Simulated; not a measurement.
**AlN (F-43m): Na_Al, q = +1**

One charge state (+1) of a substitutional impurity in AlN (F-43m), run in a cell of 54 host atoms with 1 Al taken out and 1 Na put in.

Main program and level: unnamed code; plane-wave PAW DFT, r2SCAN; relaxation and single points of a defect supercell at fixed charge in a uniform background.

## Step 1: The starting structure

The cell holds 54 atoms: 26 Al, 27 N and 1 Na. Cell: a = 9.269 Å, b = 9.269 Å, c = 9.269 Å, α = 60.0°, β = 60.0°, γ = 60.0°. It derives from AlN (space group F-43m). Nearest the centre at fractional (0.333, 0.667, 0.667): Na35 at 0.00 Å, N34 at 1.89 Å, N30 at 1.89 Å, N18 at 1.89 Å, N36 at 1.89 Å, Al23 at 3.09 Å, Al31 at 3.09 Å, Al5 at 3.09 Å. The cell carries charge +1.

Coordinates:

```xyz
54
Lattice="0.0000 6.5542 6.5542 6.5542 0.0000 6.5542 6.5542 6.5542 0.0000" Properties=species:S:1:pos:R:3 pbc="T T T"
Al    0.0000    0.0000    0.0000
N     1.0924    1.0924    1.0924
Al    2.1847    2.1847    0.0000
N     3.2771    3.2771    1.0924
Al    4.3695    4.3695    0.0000
N     5.4618    5.4618    1.0924
Al    2.1847    0.0000    2.1847
N     3.2771    1.0924    3.2771
Al    4.3695    2.1847    2.1847
N     5.4618    3.2771    3.2771
Al    6.5542    4.3695    2.1847
N     7.6466    5.4618    3.2771
Al    4.3695    0.0000    4.3695
N     5.4618    1.0924    5.4618
Al    6.5542    2.1847    4.3695
N     7.6466    3.2771    5.4618
Al    8.7389    4.3695    4.3695
N     9.8313    5.4618    5.4618
Al    0.0000    2.1847    2.1847
N     1.0924    3.2771    3.2771
Al    2.1847    4.3695    2.1847
N     3.2771    5.4618    3.2771
Al    4.3695    6.5542    2.1847
N     5.4618    7.6466    3.2771
Al    2.1847    2.1847    4.3695
N     3.2771    3.2771    5.4618
Al    4.3695    4.3695    4.3695
N     5.4618    5.4618    5.4618
Al    6.5542    6.5542    4.3695
N     7.6466    7.6466    5.4618
Al    4.3695    2.1847    6.5542
N     5.4618    3.2771    7.6466
Al    6.5542    4.3695    6.5542
N     7.6466    5.4618    7.6466
Na    8.7389    6.5542    6.5542
N     9.8313    7.6466    7.6466
Al    0.0000    4.3695    4.3695
N     1.0924    5.4618    5.4618
Al    2.1847    6.5542    4.3695
N     3.2771    7.6466    5.4618
Al    4.3695    8.7389    4.3695
N     5.4618    9.8313    5.4618
Al    2.1847    4.3695    6.5542
N     3.2771    5.4618    7.6466
Al    4.3695    6.5542    6.5542
N     5.4618    7.6466    7.6466
Al    6.5542    8.7389    6.5542
N     7.6466    9.8313    7.6466
Al    4.3695    4.3695    8.7389
N     5.4618    5.4618    9.8313
Al    6.5542    6.5542    8.7389
N     7.6466    7.6466    9.8313
Al    8.7389    8.7389    8.7389
N     9.8313    9.8313    9.8313
```

Known beforehand: the electronic dielectric constant, 4.64, and the static one, 8.51, computed on the host (DFPT, PBEsol, on the r2SCAN cell), and a cell off the functional's own equilibrium shifts the ionic part.

The cell's shortest repeat is 9.3 Å.

The run is spin-polarised, with the moment locked to 1 μB.

## Step 2: Relaxing the atoms, r2SCAN

Random displacements of about 0.05 Å break the site symmetry at the start, so that the relaxation can reach a distorted minimum if there is one. Forces are taken at one point at (¼, ¼, ¼). The cell holds 1 electron fewer than the neutral one, with a uniform background that keeps it neutral on the whole. The electron count is odd, so at least one spin is unpaired; this run locks the moment at 1 μB.

File qp1_M1.relax/input.yaml:

```yaml
crystal:
  lattice:
    - [0.0, 6.55418986, 6.55418986]
    - [6.55418986, 0.0, 6.55418986]
    - [6.55418986, 6.55418986, 0.0]
  atoms:
    - { symbol: Al, position: [0.0, 0.0, 0.0] }
    - { symbol: "N", position: [0.08333333, 0.08333333, 0.08333333] }
    - { symbol: Al, position: [0.0, 0.0, 0.33333333] }
    - { symbol: "N", position: [0.08333333, 0.08333333, 0.41666667] }
    - { symbol: Al, position: [0.0, 0.0, 0.66666667] }
    - { symbol: "N", position: [0.08333333, 0.08333333, 0.75] }
    - { symbol: Al, position: [0.0, 0.33333333, 0.0] }
    - { symbol: "N", position: [0.08333333, 0.41666667, 0.08333333] }
    - { symbol: Al, position: [0.0, 0.33333333, 0.33333333] }
    - { symbol: "N", position: [0.08333333, 0.41666667, 0.41666667] }
    - { symbol: Al, position: [0.0, 0.33333333, 0.66666667] }
    - { symbol: "N", position: [0.08333333, 0.41666667, 0.75] }
    - { symbol: Al, position: [0.0, 0.66666667, 0.0] }
    - { symbol: "N", position: [0.08333333, 0.75, 0.08333333] }
    - { symbol: Al, position: [0.0, 0.66666667, 0.33333333] }
    - { symbol: "N", position: [0.08333333, 0.75, 0.41666667] }
    - { symbol: Al, position: [0.0, 0.66666667, 0.66666667] }
    - { symbol: "N", position: [0.08333333, 0.75, 0.75] }
    - { symbol: Al, position: [0.33333333, 0.0, 0.0] }
    - { symbol: "N", position: [0.41666667, 0.08333333, 0.08333333] }
    - { symbol: Al, position: [0.33333333, 0.0, 0.33333333] }
    - { symbol: "N", position: [0.41666667, 0.08333333, 0.41666667] }
    - { symbol: Al, position: [0.33333333, 0.0, 0.66666667] }
    - { symbol: "N", position: [0.41666667, 0.08333333, 0.75] }
    - { symbol: Al, position: [0.33333333, 0.33333333, 0.0] }
    - { symbol: "N", position: [0.41666667, 0.41666667, 0.08333333] }
    - { symbol: Al, position: [0.33333333, 0.33333333, 0.33333333] }
    - { symbol: "N", position: [0.41666667, 0.41666667, 0.41666667] }
    - { symbol: Al, position: [0.33333333, 0.33333333, 0.66666667] }
    - { symbol: "N", position: [0.41666667, 0.41666667, 0.75] }
    - { symbol: Al, position: [0.33333333, 0.66666667, 0.0] }
    - { symbol: "N", position: [0.41666667, 0.75, 0.08333333] }
    - { symbol: Al, position: [0.33333333, 0.66666667, 0.33333333] }
    - { symbol: "N", position: [0.41666667, 0.75, 0.41666667] }
    - { symbol: Na, position: [0.33333333, 0.66666667, 0.66666667] }
    - { symbol: "N", position: [0.41666667, 0.75, 0.75] }
    - { symbol: Al, position: [0.66666667, 0.0, 0.0] }
    - { symbol: "N", position: [0.75, 0.08333333, 0.08333333] }
    - { symbol: Al, position: [0.66666667, 0.0, 0.33333333] }
    - { symbol: "N", position: [0.75, 0.08333333, 0.41666667] }
    - { symbol: Al, position: [0.66666667, 0.0, 0.66666667] }
    - { symbol: "N", position: [0.75, 0.08333333, 0.75] }
    - { symbol: Al, position: [0.66666667, 0.33333333, 0.0] }
    - { symbol: "N", position: [0.75, 0.41666667, 0.08333333] }
    - { symbol: Al, position: [0.66666667, 0.33333333, 0.33333333] }
    - { symbol: "N", position: [0.75, 0.41666667, 0.41666667] }
    - { symbol: Al, position: [0.66666667, 0.33333333, 0.66666667] }
    - { symbol: "N", position: [0.75, 0.41666667, 0.75] }
    - { symbol: Al, position: [0.66666667, 0.66666667, 0.0] }
    - { symbol: "N", position: [0.75, 0.75, 0.08333333] }
    - { symbol: Al, position: [0.66666667, 0.66666667, 0.33333333] }
    - { symbol: "N", position: [0.75, 0.75, 0.41666667] }
    - { symbol: Al, position: [0.66666667, 0.66666667, 0.66666667] }
    - { symbol: "N", position: [0.75, 0.75, 0.75] }
  host:
    repeats: [3, 3, 3]
    atoms:
      - { symbol: Al, position: [0.0, 0.0, 0.0] }
      - { symbol: "N", position: [0.25, 0.25, 0.25] }
total_charge: 1
basis:
  ecutwfc: 500
  xc_grid: 2
hamiltonian:
  xc: r2scan
  pseudopotentials: { kind: paw, paw: { folder: soft_1 } }
kpoints:
  mp_grid: { grid: [1, 1, 1], shift: [0.25, 0.25, 0.25] }
magnetization:
  spin_polarized: true
  initial_magnetization: 1
  spin_locking: { lock_magnetization: hard }
scf:
  occupations: { method: fixed }
  max_iter: 60
output:
  forces: true
  charged_corrections:
    epsilon: 4.64
    static_epsilon: 8.51
    defect_position: [0.333333, 0.666667, 0.666667]
relax:
  f_tol: 0.02
  max_steps: 80
  random_displacement: { amplitude: 0.05, seed: 439 }
checkpoint:
  write: "../qp1_M1.relax.run"
  compress: false
  write_wavefunctions: true
  write_every: 100000
```

Launch:

```sh
$ dft run input.yaml --threads 4 --pin off --max-ram 7536MiB --backend cpu --events-out ev --progress --plain --runs-dir out
```

Numbers of over 12 decimals in the logs are rounded to 6 here.

The log of the run:

```text
[... repeated set-up lines and file paths are left out, and long positions are rounded to six places ...]
Warning: This run holds its total moment fixed (magnetization.spin_locking.lock_magnetization: hard) and mixes its density by anderson or broyden (scf.mixing.algorithm, typed or taken by auto). [...]
Engine: dft, aarch64-unknown-linux-gnu
Pseudopotentials: kind: paw
Pseudopotential: Al, paw, valence charge 3, recommended cutoff 500 eV (meta_gga), soft_1/Al.paw
Pseudopotential: N, paw, valence charge 5, recommended cutoff 500 eV (meta_gga), soft_1/N.paw
Pseudopotential: Na, paw, valence charge 9, recommended cutoff 500 eV (meta_gga), soft_1/Na.paw
Functional definition: r2SCAN
  parameter k0 = 0.174
  parameter k1 = 0.065
  parameter a1 = 4.9479
  exchange = r2scan_x(k0 = k0, k1 = k1, a1 = a1)
  correlation = r2scan_c
Crystal: 54 atoms, lattice volume = 563.102 Å³
Basis set: ecut = 500 eV, 14331 PW (Γ), exchange–correlation on 144×144×144 points (8 copies of the dense FFT grid, shifted against one another)
Bands: 165, of which v1, the nominal top of the filled ones, is band 111 counted from 1 (110 counted from 0)
Symmetry: 1 space group operations
k-points: 1
Non-local potential: Al, projectors of the file, l = 0: 2, l = 1: 2, l = 2: 1
Non-local potential: N, projectors of the file, l = 0: 2, l = 1: 2, l = 2: 1
Non-local potential: Na, projectors of the file, l = 0: 3, l = 1: 2, l = 2: 1
PAW form: soft (Blöchl's): semilocal exchange-correlation on the pseudo side does not see the compensation charge
PAW frozen core: Al, regenerated for the run's functional (the file was generated under x = pbe(κ = 0.804, μ = 0.219515), c = pbe(β = 0.066725))
PAW frozen core: N, regenerated for the run's functional (the file was generated under x = pbe(κ = 0.804, μ = 0.219515), c = pbe(β = 0.066725))
PAW frozen core: Na, regenerated for the run's functional (the file was generated under x = pbe(κ = 0.804, μ = 0.219515), c = pbe(β = 0.066725))
PAW one-centre angular grid: Al, 302 points (default); XC on 160 Gauss nodes
PAW one-centre angular grid: N, 302 points (default); XC on 160 Gauss nodes
PAW one-centre angular grid: Na, 302 points (default); XC on 317 of its mesh's 2451 points in the sphere
Initial density: superposition of atomic densities (chi_scale 0.1, normalization cell, long waves kept (reshape's long-wave potential 0.17 eV rms))
Starting moments: Σ|m| = 1 μB on 54 of 54 sites
Initial wavefunctions: pseudopotential atomic-orbital guess
Functional: x = r2scan, c = r2scan; τ floored in thin density (d = 2e-4 eV/Å³)
SCF iter   1: F=—  HF=-26040.789835 eV  |F-HF|=—  |Δ(HF+E_count)|=         —  Δρ=7.04e-2 (↑7.04e-2 ↓6.94e-2)  dr2=1.48e2  dr2_τ=3.64e0  dr2_m=5.79e-2  M=1.000 μB ∫|m|=1.006 μB  β_m=1.20  ethr=3.10e-3  ⟨swp⟩=5.0  Hψ=1059  notcnv=0  defer=104
preconditioner: auto → Resta (q_TF=auto, 2.334 Å⁻¹)  ε∞=3.3  [insulator: Δε(μ)=0.119 eV  Ē_g=15.196 eV  n_scr=112 (ndim 8)  ℏωp=22.8 eV  f_vac=0.000  ε∞_Penn≈3.3]
spin=Collinear: Resta preconditioning applied to the charge; magnetization (m = ρ↑ − ρ↓) channel mixes plain (no charge-response kernel on spin).
SCF iter   2: F=—  HF=-26013.943267 eV  |F-HF|=—  |Δ(HF+E_count)|=    2.68e1  Δρ=4.26e-2 (↑3.87e-2 ↓4.26e-2)  dr2=4.53e1  dr2_τ=5.59e-1  dr2_m=2.89e-1  M=1.000 μB ∫|m|=1.266 μB  β_m=1.20  ethr=3.10e-3  ⟨swp⟩=3.0  Hψ=578  notcnv=0  defer=105  κ⁻¹=1.0e0(r=1)
SCF iter   3: F=—  HF=-26009.908816 eV  |F-HF|=—  |Δ(HF+E_count)|=    4.03e0  Δρ=2.92e-2 (↑2.91e-2 ↓2.92e-2)  dr2=2.34e1  dr2_τ=4.02e-1  dr2_m=4.52e-2  M=1.000 μB ∫|m|=1.414 μB  β_m=1.20  ethr=3.10e-3  ⟨swp⟩=2.0  Hψ=572  notcnv=0  defer=102  κ⁻¹=5.6e-1(r=2)
SCF iter   4: F=—  HF=-26009.232360 eV  |F-HF|=—  |Δ(HF+E_count)|=   6.76e-1  Δρ=2.05e-2 (↑2.05e-2 ↓1.83e-2)  dr2=7.80e0  dr2_τ=1.67e-1  dr2_m=1.98e-1  M=1.000 μB ∫|m|=2.983 μB  β_m=1.20  ethr=3.10e-3  ⟨swp⟩=3.0  Hψ=458  notcnv=0  defer=102  κ⁻¹=1.7e-1(r=3)
SCF iter   5: F=—  HF=-26009.231711 eV  |F-HF|=—  |Δ(HF+E_count)|=   6.49e-4  Δρ=1.38e-2 (↑1.38e-2 ↓1.36e-2)  dr2=3.19e0  dr2_τ=4.28e-2  dr2_m=4.49e-2  M=1.000 μB ∫|m|=3.279 μB  β_m=1.20  ethr=3.10e-3  ⟨swp⟩=2.0  Hψ=373  notcnv=0  defer=103  κ⁻¹=1.5e-2(r=4)
SCF iter   6: F=—  HF=-26009.616235 eV  |F-HF|=—  |Δ(HF+E_count)|=   3.85e-1  Δρ=1.78e-2 (↑1.78e-2 ↓9.32e-3)  dr2=2.92e0  dr2_τ=5.25e-2  dr2_m=4.22e-1  M=1.000 μB ∫|m|=3.150 μB  β_m=1.20  ethr=1.44e-3  ⟨swp⟩=2.0  Hψ=376  notcnv=0  defer=104  κ⁻¹=4.3e-3(r=5)
SCF iter   7: F=—  HF=-26009.817772 eV  |F-HF|=—  |Δ(HF+E_count)|=   2.02e-1  Δρ=1.17e-2 (↑1.17e-2 ↓7.42e-3)  dr2=1.88e0  dr2_τ=2.38e-2  dr2_m=9.99e-2  M=1.000 μB ∫|m|=3.219 μB  β_m=1.20  ethr=1.32e-3  ⟨swp⟩=2.0  Hψ=338  notcnv=0  defer=102  κ⁻¹=1.8e-3(r=6)
SCF iter   8: F=—  HF=-26009.762778 eV  |F-HF|=—  |Δ(HF+E_count)|=   5.50e-2  Δρ=4.57e-3 (↑4.57e-3 ↓4.51e-3)  dr2=4.70e-1  dr2_τ=3.96e-3  dr2_m=6.78e-3  M=1.000 μB ∫|m|=3.227 μB  β_m=1.20  ethr=8.52e-4  ⟨swp⟩=2.5  Hψ=545  notcnv=0  defer=104  κ⁻¹=4.2e-4(r=7)
SCF iter   9: F=—  HF=-26009.803698 eV  |F-HF|=—  |Δ(HF+E_count)|=   4.09e-2  Δρ=2.41e-3 (↑1.91e-3 ↓2.41e-3)  dr2=8.36e-2  dr2_τ=1.34e-3  dr2_m=4.25e-3  M=1.000 μB ∫|m|=3.135 μB  β_m=1.20  ethr=2.13e-4  ⟨swp⟩=2.5  Hψ=445  notcnv=0  defer=105  κ⁻¹=1.4e-4(r=8)
[...]
relax step   6: F+E_penalty+E_count = -26014.10225200 eV  Δ(F+E_penalty+E_count) = -4.029e-3 eV  max|allowed force component| = 8.514e-3 eV/Å  Δτ_max = 0.0097 Å  (10 SCF iters, accepted)
NSCF: frozen V_eff on 1 k-points
the band table was solved once a step of the walk had ended and its energy, with any forces and stress, was formed, with the checks that follow a solve (1923 applications of the Hamiltonian). They found nothing against the state; [...]
iter 1 solved again at ethr=1.61e-11 eV; its pass at ethr=3.10e-3 eV (dr2=3.57e-8 eV) is discarded
SCF iter   1: F=—  HF=-26014.102252 eV  |F-HF|=—  |Δ(HF+E_count)|=         —  Δρ=1.73e-6 (↑1.70e-6 ↓1.73e-6)  dr2=3.57e-8  dr2_τ=1.06e-9  dr2_m=1.50e-9  M=1.000 μB ∫|m|=3.166 μB  β_m=1.20  ethr=1.61e-11  ⟨swp⟩=1.0  Hψ=918  notcnv=0
SCF iter   2: F=-26014.102252 eV  HF=-26014.102252 eV  |F-HF|=8.29e-9  |Δ(HF+E_count)|=   1.34e-8  Δρ=1.26e-6 (↑1.18e-6 ↓1.26e-6)  dr2=2.14e-8  dr2_τ=4.27e-10  dr2_m=3.27e-10  M=1.000 μB ∫|m|=3.166 μB  ethr=1.61e-11  ⟨swp⟩=3.0  Hψ=641  notcnv=0
SCF 7 converged in 2 iterations: F = -26014.102252 eV  dr2 = 2.14e-8
NSCF: frozen V_eff on 1 k-points
the band table was solved once a step of the walk had ended and its energy, with any forces and stress, was formed, with the checks that follow a solve (1272 applications of the Hamiltonian). They found nothing against the state; [...]
SCF converged after 2 iterations
Stability not checked: this state was not tested for a lower state beside it, because the mixer in use, unlike msr1, does not test its closes by its own steps (another_mixer; see scf.mixing.algorithm and scf.lower_state_search)
Magnetization: 1.0000 μB (111.0000 up, 110.0000 down)
Absolute magnetization: 3.1766 μB (∫|ρ↑−ρ↓|, with the PAW one-centre terms)
Spin contamination: 1.0251 ħ² per cell (⟨S²⟩ above its minimum at these occupations)
Per-site moments (μB) at R_I (Å): [(-4.702104977450783e-5, 0.779177), (-0.000324428, 0.777395), (3.2889861446073325e-5, 0.779626), [... 51 left out ...]
Free energy (F): -26014.102252 eV
Harris-Foulkes:  -26014.102252 eV  (|F-HF|=8.29e-9)
Internal energy: -26014.102252 eV  (E = F + TS)
E sigma→0 (E₀):  -26014.102252 eV
Fermi energy:    6.707648 (↑ 6.605069, ↓ 6.707648) eV
--- Per-component energies (eV) ---
  E_band       = 102.684216
  E_kinetic    = 4342.781173
  E_local      = -7122.528173  (includes V_loc(G=0)·N_el)
  E_nonlocal   = 1451.640441
  E_hartree    = 2609.835974
  E_xc         = -2588.420510
  E_vxc        = -3186.469913  (∫ρ·V_xc dr)
  E_paw        = -16158.508642  (= ΣΔE_a)
  E_vpaw       = -774.114423  (= ΣTr[D̂ρ^β])
  E_aug_tail   = -0.000272  (compensation charges beyond the density's cutoff)
  E_vtau       = 171.702825  (kinetic-family band-sum trace: ∫τ·v_τ [+ j·A + Jᵃ·Aᵃ] dr)
  E_ewald      = -8546.514916
  E_core_change = -2.387327  (= ΣΔE_core)
  E_smearing   = -0.000000  (= −TS)
  E_closure    = -0.000000  (closes the sum)
  E_deformation_potential = 17.162384  (in the stress; not in F)
  Σ components = -26014.102252   (vs F -26014.102252, Δ=0.00e0)
--- Forces (eV/Å), atoms counted from 1 ---
  atom   1  Al    -0.00041562    -0.00155663    -0.00319532
  atom   2  N      0.00069687     0.00322047    -0.00159289
  [... 2 atoms left out ...]
  atom   5  Al     0.00022033     0.00064702    -0.00080290
  [... 7 atoms left out ...]
  atom  13  Al     0.00062741     0.00082263     0.00187062
  [... 4 atoms left out ...]
  atom  18  N      0.00157019     0.00429477     0.00356593
  [... 4 atoms left out ...]
  atom  23  Al    -0.00218118    -0.00122040     0.00165930
  [... 6 atoms left out ...]
  atom  30  N      0.00051791     0.00127929     0.00454696
  atom  31  Al    -0.00148750     0.00215209    -0.00258073
  [... 2 atoms left out ...]
  atom  34  N      0.00008844     0.00052816     0.00443858
  atom  35  Na    -0.00587378    -0.00555368    -0.00493466
  atom  36  N      0.00323160     0.00044550     0.00012351
  [... 16 atoms left out ...]
  atom  53  Al     0.00133272     0.00158989     0.00209597
  [... 1 atom left out ...]
  max |Σ_I F_I| component: 3.21e-2 eV/Å
--- Charged-cell corrections in eV (Makov–Payne, q = +1.000 e, ε = 8.510) ---
  F (periodic)     = -26014.102252  (uncorrected; the corrections below are reported, never added to it)
  E_corr1          = +0.295917  (monopole, q²α_M/2εL)
  F Makov-Payne    = -26013.806335  (F + E_corr1; no measured alignment; for a localised charge, not one spread in a band: unchecked)
  no potential alignment in this run, which stands beside a crystal: run the host's input off dft write-host-input, and read the two finished runs by dft place-levels (neither reads a slab, a wire or a sheet, whose cell leaves a vacuum)
--- Band table (eV) ---
  k-point 0 ↑: bands = ["-45.2872", "-15.7889", "-15.7885", "-15.7823", [... 157 left out ...] "18.1347", "18.2742", "18.5861", "18.7415"]
  k-point 0 ↓: bands = ["-45.2781", "-15.8169", "-15.7516", "-15.7515", [... 157 left out ...] "18.1890", "18.2592", "18.5785", "18.7553"]
--- Relaxed structure (6 steps of the walk, 5 accepted, 0 SCFs on fresh bases) ---
  F+E_penalty+E_count = -26014.10225200 eV   max|allowed force component| = 8.514e-3 eV/Å
  atoms:
    - { symbol: Al, position: [-0.000137, 9.344416739325392e-5, -0.001153] }
    - { symbol: N, position: [0.083806, 0.083299, 0.082034] }
    [... 2 atoms left out ...]
    - { symbol: Al, position: [-0.002145, 0.006085, 0.663028] }
    [... 7 atoms left out ...]
    - { symbol: Al, position: [-0.002154, 0.664273, 0.004855] }
    [... 4 atoms left out ...]
    - { symbol: N, position: [0.046897, 0.762617, 0.761379] }
    [... 4 atoms left out ...]
    - { symbol: Al, position: [0.330666, 0.010283, 0.662434] }
    [... 6 atoms left out ...]
    - { symbol: N, position: [0.429559, 0.380010, 0.761398] }
    - { symbol: Al, position: [0.330690, 0.663681, 0.009065] }
    [... 2 atoms left out ...]
    - { symbol: N, position: [0.429484, 0.762532, 0.379046] }
    - { symbol: Na, position: [0.335729, 0.668861, 0.667942] }
    - { symbol: N, position: [0.432289, 0.765230, 0.764003] }
    [... 16 atoms left out ...]
    - { symbol: Al, position: [0.677306, 0.663626, 0.662387] }
    [... 1 atom left out ...]
```

Run time: 3.6 min. Hardware: 4 threads of Arm Neoverse N1, shared host; peak memory 1.8 GiB; 14 min of CPU time.

Step by step:

```csv
step,energy less that of the first step (eV),largest force component (eV/Å)
1,0.0000,4.3685
2,-3.0130,2.5552
3,-4.2466,0.4944
4,-4.2873,0.1603
5,-4.2770,0.2468
6,-4.2913,0.0085
```

Relaxation step 5 was tried and not accepted.

The atoms that moved most (Å, from the sites as typed, ahead of the random displacement, the mean shift of all atoms taken out):

```
atom      dx      dy      dz  length
 N36   0.198   0.199   0.199   0.344
 N18   0.164  -0.160  -0.160   0.279
 N30  -0.159   0.164  -0.159   0.278
 N34  -0.158  -0.158   0.163   0.276
Al53  -0.041   0.046   0.046   0.077
Al31   0.046   0.047  -0.040   0.077
Al23   0.046  -0.041   0.046   0.077
Na35   0.029   0.028   0.027   0.049
```

The largest force component ends at 0.0085 eV/Å, within the tolerance of 0.02 eV/Å. The energy fell by 4.29 eV, counted from the randomly displaced start.

Neighbours of Na35 at the end:

```csv
atom,distance (Å)
N18,2.186
N30,2.186
N34,2.187
N36,2.187
Al31,3.115
Al23,3.116
Al53,3.117
Al13,3.128
Al25,3.128
Al5,3.129
Al47,3.130
Al21,3.130
Al51,3.131
Al17,3.169
Al29,3.169
Al33,3.170
```

(Part 1 of 2 ends here.)

[Logs are printed without paths, hosts, clocks, repeated set-up lines and the standing remarks that a program may print on its own settings, such as how far it seeks lower states.]

[Hosts, paths, dates, database ids (printed as entryN), source tags and the programs' standing remarks are cut or masked in the printed files.]

[A defect's name tells the site on which it was built; relaxed atoms can leave that site.]

[For some hosts the program warned that the k-mesh of the response run may be too coarse for force constants and the static dielectric constant; such warnings are not shown here.]
